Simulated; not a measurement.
# Collinear magnetic orders of hypothetical Cs2VS2, part 2 of 2

Wanted: the moments of hypothetical Cs2VS2 and the energy of each order that was tried.

Plane-wave spin-polarised DFT; first run at LDA with U = 3.2 eV on V d; each input names its own settings.

So far, largest site moment (μB): step 4 (run 1 (ferro +)) 2.19.

In doubt: couplings from runs with rigid moments are approximate, which bears on exchange couplings and what follows from them.

### 5. Run 2 (antiferro q=(0,0,1/2) +−)

Level of this step: LDA with U = 3.2 eV on V d; plane-wave spin-polarised DFT, collinear, default PAW files, self-consistent single point.

Wavevectors q are in fractions of the reciprocal vectors of the first cell as typed.

Opposed moments come next; the k mesh has the same density, so that energies compare.

To compare like with like, the orbital state of the lowest run so far is carried over.

This order needs a doubled cell of 10 atoms.

Input file input.yaml:

```yaml
crystal:
  lattice:
    - [-2.43001796, 2.43001796, 8.19569246]
    - [2.43001796, -2.43001796, 8.19569246]
    - [4.86003592, 4.86003592, -16.39138492]
  atoms:
    - { symbol: Cs, position: [0.34433921, 0.34433921, 0.0] }
    - { symbol: Cs, position: [0.34433921, 0.34433921, 0.5] }
    - { symbol: Cs, position: [0.65566079, 0.65566079, 0.0] }
    - { symbol: Cs, position: [0.65566079, 0.65566079, 0.5] }
    - { symbol: V, position: [0.0, 0.0, 0.0], spin: 2.0 }
    - { symbol: V, position: [0.0, 0.0, 0.5], spin: -2.0 }
    - { symbol: S, position: [0.13530284, 0.13530284, 0.0] }
    - { symbol: S, position: [0.13530284, 0.13530284, 0.5] }
    - { symbol: S, position: [0.86469716, 0.86469716, 0.0] }
    - { symbol: S, position: [0.86469716, 0.86469716, 0.5] }
magnetization:
  spin_polarized: true
kpoints:
  mp_grid: { grid: [8, 8, 4] }
hamiltonian:
  xc: lda
  hubbard:
    occupation_matrices:
      a2_more:
        matrix:
          - [0.8148, 0.0, 0.0, 0.0, 0.0]
          - [0.0, 0.2557, 0.0, 0.0, 0.0]
          - [0.0, 0.0, 0.2557, 0.0, 0.0]
          - [0.0, 0.0, 0.0, 0.9919, 0.0]
          - [0.0, 0.0, 0.0, 0.0, 0.9907]
      a2_less:
        matrix:
          - [0.1252, 0.0, 0.0, 0.0, 0.0]
          - [0.0, 0.1128, 0.0, 0.0, 0.0]
          - [0.0, 0.0, 0.1128, 0.0, 0.0]
          - [0.0, 0.0, 0.0, 0.002, 0.0]
          - [0.0, 0.0, 0.0, 0.0, 0.002]
    sites:
      - { site: 4, l: d, u_eff: 3.2, starting_ns: [{ spin: up, occupation_matrix: a2_more }, { spin: down, occupation_matrix: a2_less }] }
      - { site: 5, l: d, u_eff: 3.2, starting_ns: [{ spin: up, occupation_matrix: a2_less }, { spin: down, occupation_matrix: a2_more }] }
    projectors: ortho-atomic
scf:
  occupations: { method: fermi_dirac, width: 0.05 }
  lower_state_search: "off"
checkpoint:
  write: ground.run
  compress: false
  write_wavefunctions: false
  write_every: 100000
```

On the command line:

```console
dft run input.yaml --threads 4 --pin off --max-ram 8192MiB --backend cpu --events-out ev --progress --plain --runs-dir out
```

Numbers of over 12 decimals in the logs are rounded to 6 here.

Output:

```text
[...]
Crystal: 10 atoms, lattice volume = 387.164 Å³
Basis set: ecut = 420 eV, 7615 PW (Γ), FFT grids on a1+a2+a3, a2, −a1+a2
Bands: 55, of which v1, the nominal top of the filled ones, is band 43 counted from 1 (42 counted from 0)
Symmetry: 8 space group operations
[...]
k-points: 55 of 256
[...]
Starting moments: Σ|m| = 4 μB on 2 of 10 sites
Starting magnetic order: antiferromagnet; a translation exchanges its spin sublattices: spin-degenerate at every k-point
[...]
SCF iter   1: F=—  HF=-31221.221653 eV  |F-HF|=—  |Δ(HF+E_count)|=         —  Δρ=2.16e-2 (↑2.16e-2 ↓2.16e-2)  dr2=3.17e0  dr2_m=1.00e0  M=0.000 μB ∫|m|=6.528 μB  β_m=1.00  ethr=3.10e-3  ⟨swp⟩=9.8  Hψ=13695  notcnv=0  defer=11
[...]
SCF iter  16: F=-31221.023092 eV  HF=-31221.023092 eV  |F-HF|=2.46e-9  |Δ(HF+E_count)|=   1.60e-8  Δρ=8.57e-7 (↑8.57e-7 ↓8.57e-7)  dr2=4.78e-9  dr2_m=1.90e-9  M=0.000 μB ∫|m|=7.359 μB  ethr=6.39e-11  ⟨swp⟩=1.0  Hψ=7752  notcnv=0
SCF 1 converged in 16 iterations: F = -31221.023092 eV  dr2 = 4.78e-9
[...]
SCF converged after 16 iterations
Magnetization: 0.0000 μB (43.0000 up, 43.0000 down)
Absolute magnetization: 7.3584 μB (∫|ρ↑−ρ↓|, with the PAW one-centre terms)
[...]
Per-site moments (μB) at R_I (Å): [(-0.00162925, 1.413388), (0.00162925, 1.413388), (-0.00162925, 1.413388), (0.00162925, 1.413388), (2.182964, 0.914843), (-2.182964, 0.914843), (-0.109927, 0.914843), (0.109927, 0.914843), (-0.109927, 0.914843), (0.109927, 0.914843)]
Free energy (F): -31221.023092 eV
[...]
Internal energy: -31221.023092 eV  (E = F + TS)
E sigma→0 (E₀):  -31221.023092 eV
Fermi energy:    4.136695 eV
[...]
--- Specified on-site occupations, and those of the state reported ---
  electrons in the specified blocks: 7.3272 specified, 7.3283 found
  site 5 (l=d) ↓: largest change of an orbital's occupation 0.0087; electrons 3.3088 specified, 3.3027 found; spectral distance 0.0095
  site 4 (l=d) ↑: largest change of an orbital's occupation 0.0087; electrons 3.3088 specified, 3.3027 found; spectral distance 0.0095
[...]
Occupation matrices written to <dir>
```

Elapsed: 28 s, on 4 threads of Arm Neoverse V2, shared host; peak memory 2.2 GiB.

Site moment by atom:

```
atom  site moment (μB)
 Cs1              0.00
 Cs2              0.00
 Cs3              0.00
 Cs4              0.00
  V5              2.18
  V6             -2.18
  S7             -0.11
  S8              0.11
  S9             -0.11
 S10              0.11
```

The run ends antiferromagnetic, with moments up to 2.18 μB, 6.27 meV an atom below the first run in free energy.

### 6. Run 3 (antiferro q=(0,1/2,0) +−)

A self-consistent run from these starting moments shows which magnetic state they lead to.

To compare like with like, the orbital state of the lowest run so far is carried over.

This order needs a doubled cell of 10 atoms.

This run holds the same structure in another cell (b 8.887 → 17.774 Å, c 17.774 → 8.887 Å).

Input file input.yaml:

```yaml
crystal:
  lattice:
    - [-2.43001796, 2.43001796, 8.19569246]
    - [4.86003592, -4.86003592, 16.39138492]
    - [2.43001796, 2.43001796, -8.19569246]
  atoms:
    - { symbol: Cs, position: [0.34433921, 0.172169605, 0.0] }
    - { symbol: Cs, position: [0.34433921, 0.672169605, 0.0] }
    - { symbol: Cs, position: [0.65566079, 0.327830395, 0.0] }
    - { symbol: Cs, position: [0.65566079, 0.827830395, 0.0] }
    - { symbol: V, position: [0.0, 0.0, 0.0], spin: 2.0 }
    - { symbol: V, position: [0.0, 0.5, 0.0], spin: -2.0 }
    - { symbol: S, position: [0.13530284, 0.06765142, 0.0] }
    - { symbol: S, position: [0.13530284, 0.56765142, 0.0] }
    - { symbol: S, position: [0.86469716, 0.43234858, 0.0] }
    - { symbol: S, position: [0.86469716, 0.93234858, 0.0] }
magnetization:
  spin_polarized: true
kpoints:
  mp_grid: { grid: [8, 4, 8] }
hamiltonian:
  xc: lda
  hubbard:
    occupation_matrices:
      a2_more:
        matrix:
          - [0.8061, 0.0, 0.0, 0.0, -0.0001]
          - [0.0, 0.2582, -0.0001, 0.0, 0.0]
          - [0.0, -0.0001, 0.2582, 0.0, 0.0]
          - [0.0, 0.0, 0.0, 0.9892, 0.0]
          - [-0.0001, 0.0, 0.0, 0.0, 0.991]
      a2_less:
        matrix:
          - [0.1315, 0.0, 0.0, 0.0, 0.0]
          - [0.0, 0.113, 0.0, 0.0, 0.0]
          - [0.0, 0.0, 0.113, 0.0, 0.0]
          - [0.0, 0.0, 0.0, 0.0027, 0.0]
          - [0.0, 0.0, 0.0, 0.0, 0.002]
    sites:
      - { site: 4, l: d, u_eff: 3.2, starting_ns: [{ spin: up, occupation_matrix: a2_more }, { spin: down, occupation_matrix: a2_less }] }
      - { site: 5, l: d, u_eff: 3.2, starting_ns: [{ spin: up, occupation_matrix: a2_less }, { spin: down, occupation_matrix: a2_more }] }
    projectors: ortho-atomic
scf:
  occupations: { method: fermi_dirac, width: 0.05 }
  lower_state_search: "off"
checkpoint:
  write: ground.run
  compress: false
  write_wavefunctions: false
  write_every: 100000
```

Output:

```text
[...]
Free energy (F): -31220.993305 eV
[...]
Internal energy: -31220.993305 eV  (E = F + TS)
E sigma→0 (E₀):  -31220.993305 eV
Fermi energy:    4.178120 eV
[...]
--- Specified on-site occupations, and those of the state reported ---
  electrons in the specified blocks: 7.3298 specified, 7.3268 found
[...]
Occupation matrices written to <dir>
[key lines of the parts left out:]
SCF converged after 12 iterations
Magnetization: 0.0000 μB (43.0000 up, 43.0000 down)
```

Run time: 48 s. Hardware: 4 threads; peak memory 4 GiB; 3.2 min of CPU time.

Site moment by atom:

```csv
atom,site moment (μB)
Cs1,0.00
Cs2,0.00
Cs3,0.00
Cs4,0.00
V5,2.19
V6,-2.19
S7,-0.11
S8,0.11
S9,0.11
S10,-0.11
```

The run ends antiferromagnetic, with moments up to 2.19 μB, 3.29 meV an atom below the first run in free energy.

### 7. Order 4, typed as ferro +

The density is converged from the given moments; the state reached depends on that start.

An open shell under U can end in several orbital states, so this order is run again from the occupation matrices of the lowest run so far.

Input file input.yaml:

```yaml
crystal:
  lattice:
    - [-2.43001796, 2.43001796, 8.19569246]
    - [2.43001796, -2.43001796, 8.19569246]
    - [2.43001796, 2.43001796, -8.19569246]
  atoms:
    - { symbol: Cs, position: [0.34433921, 0.34433921, 0.0] }
    - { symbol: Cs, position: [0.65566079, 0.65566079, 0.0] }
    - { symbol: V, position: [0.0, 0.0, 0.0], spin: 2.0 }
    - { symbol: S, position: [0.13530284, 0.13530284, 0.0] }
    - { symbol: S, position: [0.86469716, 0.86469716, 0.0] }
magnetization:
  spin_polarized: true
kpoints:
  mp_grid: { grid: [8, 8, 8] }
hamiltonian:
  xc: lda
  hubbard:
    occupation_matrices:
      a2_more:
        matrix:
          - [0.8061, 0.0, 0.0, 0.0, -0.0001]
          - [0.0, 0.2582, -0.0001, 0.0, 0.0]
          - [0.0, -0.0001, 0.2582, 0.0, 0.0]
          - [0.0, 0.0, 0.0, 0.9892, 0.0]
          - [-0.0001, 0.0, 0.0, 0.0, 0.991]
      a2_less:
        matrix:
          - [0.1315, 0.0, 0.0, 0.0, 0.0]
          - [0.0, 0.113, 0.0, 0.0, 0.0]
          - [0.0, 0.0, 0.113, 0.0, 0.0]
          - [0.0, 0.0, 0.0, 0.0027, 0.0]
          - [0.0, 0.0, 0.0, 0.0, 0.002]
    sites:
      - { site: 2, l: d, u_eff: 3.2, starting_ns: [{ spin: up, occupation_matrix: a2_more }, { spin: down, occupation_matrix: a2_less }] }
    projectors: ortho-atomic
scf:
  occupations: { method: fermi_dirac, width: 0.05 }
  lower_state_search: "off"
checkpoint:
  write: ground.run
  compress: false
  write_wavefunctions: false
  write_every: 100000
```

Output:

```text
[...]
Crystal: 5 atoms, lattice volume = 193.582 Å³
Basis set: ecut = 420 eV, 3783 PW (Γ), FFT grids on a1+a3, a2+a3, a3
Bands: 28, of which v1, the nominal top of the filled ones, is band 22 counted from 1 (21 counted from 0)
Symmetry: 8 space group operations
k-points: 95 of 512
[...]
Starting moments: Σ|m| = 2 μB on 1 of 5 sites
[...]
Free energy (F): -15610.480214 eV
[...]
Internal energy: -15610.480213 eV  (E = F + TS)
E sigma→0 (E₀):  -15610.480213 eV
Entropy (-TS):   -0.000000 eV (-0.000 meV/atom)
Fermi energy:    4.116197 eV
[...]
--- Specified on-site occupations, and those of the state reported ---
  electrons in the specified blocks: 3.6649 specified, 3.6613 found
[...]
Occupation matrices written to <dir>
[key lines of the parts left out:]
SCF converged after 12 iterations
Magnetization: 3.0000 μB (23.0000 up, 20.0000 down)
```

Run time: 14 s. Hardware: 4 threads; peak memory 1.2 GiB.

The run ends ferromagnetic, with moments up to 2.19 μB.

It ends on the same state as the earlier run of this order.

### 8. Ranking

Lowest of the starts tried; no proof of the ground state. Ranking, by row:

```
             typed order        final state  order kept  energy over the lowest (meV an atom)  energy (meV a magnetic atom)  largest moment (μB)  net moment (μB a cell)  atoms
antiferro q=(0,0,1/2) +-  antiferromagnetic         yes                                     0                             0                2.183                       0     10
antiferro q=(0,1/2,0) +-  antiferromagnetic         yes                                 2.979                         14.89                 2.19                       0     10
                 ferro +      ferromagnetic         yes                                 6.266                         31.33                2.194                       3      5
```

### 9. Do the couplings give these energies?

Couplings from a run on the lowest state (rigid moments), for some of the shells:

| pair | distance (Å) | mean J (meV) | range within the shell (meV) |
| --- | --- | --- | --- |
| V–V | 4.86 | -4.00 | 0 |
| V–V | 6.87 | -0.0123 | 0 |
| V–V | 8.89 | 0.0384 | 0 |
| V–V | 9.72 | 0.0574 | 0 |

With E = −Σ J e·e over ordered pairs, summed pair by pair out to 10.87 Å, the orders cost (meV a magnetic atom):

```
             typed order  self-consistent  from the couplings
antiferro q=(0,0,1/2) +-              0.0                 0.0
antiferro q=(0,1/2,0) +-             14.9                15.9
                 ferro +             31.3                31.7
```

### 10. Outcome

| Property | Result |
| --- | --- |
| lowest state found | antiferromagnetic (typed antiferro q=(0,0,1/2) +−) |
| largest site moment in that state | 2.18 μB |
| net moment a cell in that state | 0 μB |
| next state | antiferromagnetic, 14.9 meV a magnetic atom higher |

**Reading.** Of the runs that finished, the antiferromagnetic state from the start «antiferro q=(0,0,1/2) +−» lies lowest, with moments up to 2.18 μB, 15 meV a magnetic atom below the next, another antiferromagnetic state. The moments on V change by no more than 1 % between the orders, so they keep their size. The couplings rank the orders as the self-consistent runs do; the largest miss is 1.01 meV, on an order at 14.9 meV. Over both relaxations the volume changed by +36.7 %. The shortest V–V distance went from 4.51 to 4.86 Å.

**Limits.** Only the starts of this study were tried; further patterns, canted and longer-period orders are not in the ranking. The program's own search for lower states was off in the run that this rests on. The compound is invented; its stability against other structures was not tested.

[Logs and program files are shortened in this print: banners, set-up blocks, solver, clock and traceback lines can be left out without a mark of their own.]

[Logs are printed without paths, hosts, clocks, repeated set-up lines and the standing remarks that a program may print on its own settings, such as how far it seeks lower states.]

[Hosts, paths, dates, database ids (printed as entryN), source tags and the programs' standing remarks are cut or masked in the printed files.]

[Where a cell is said to come from a database of computed structures, the database is the Materials Project.]
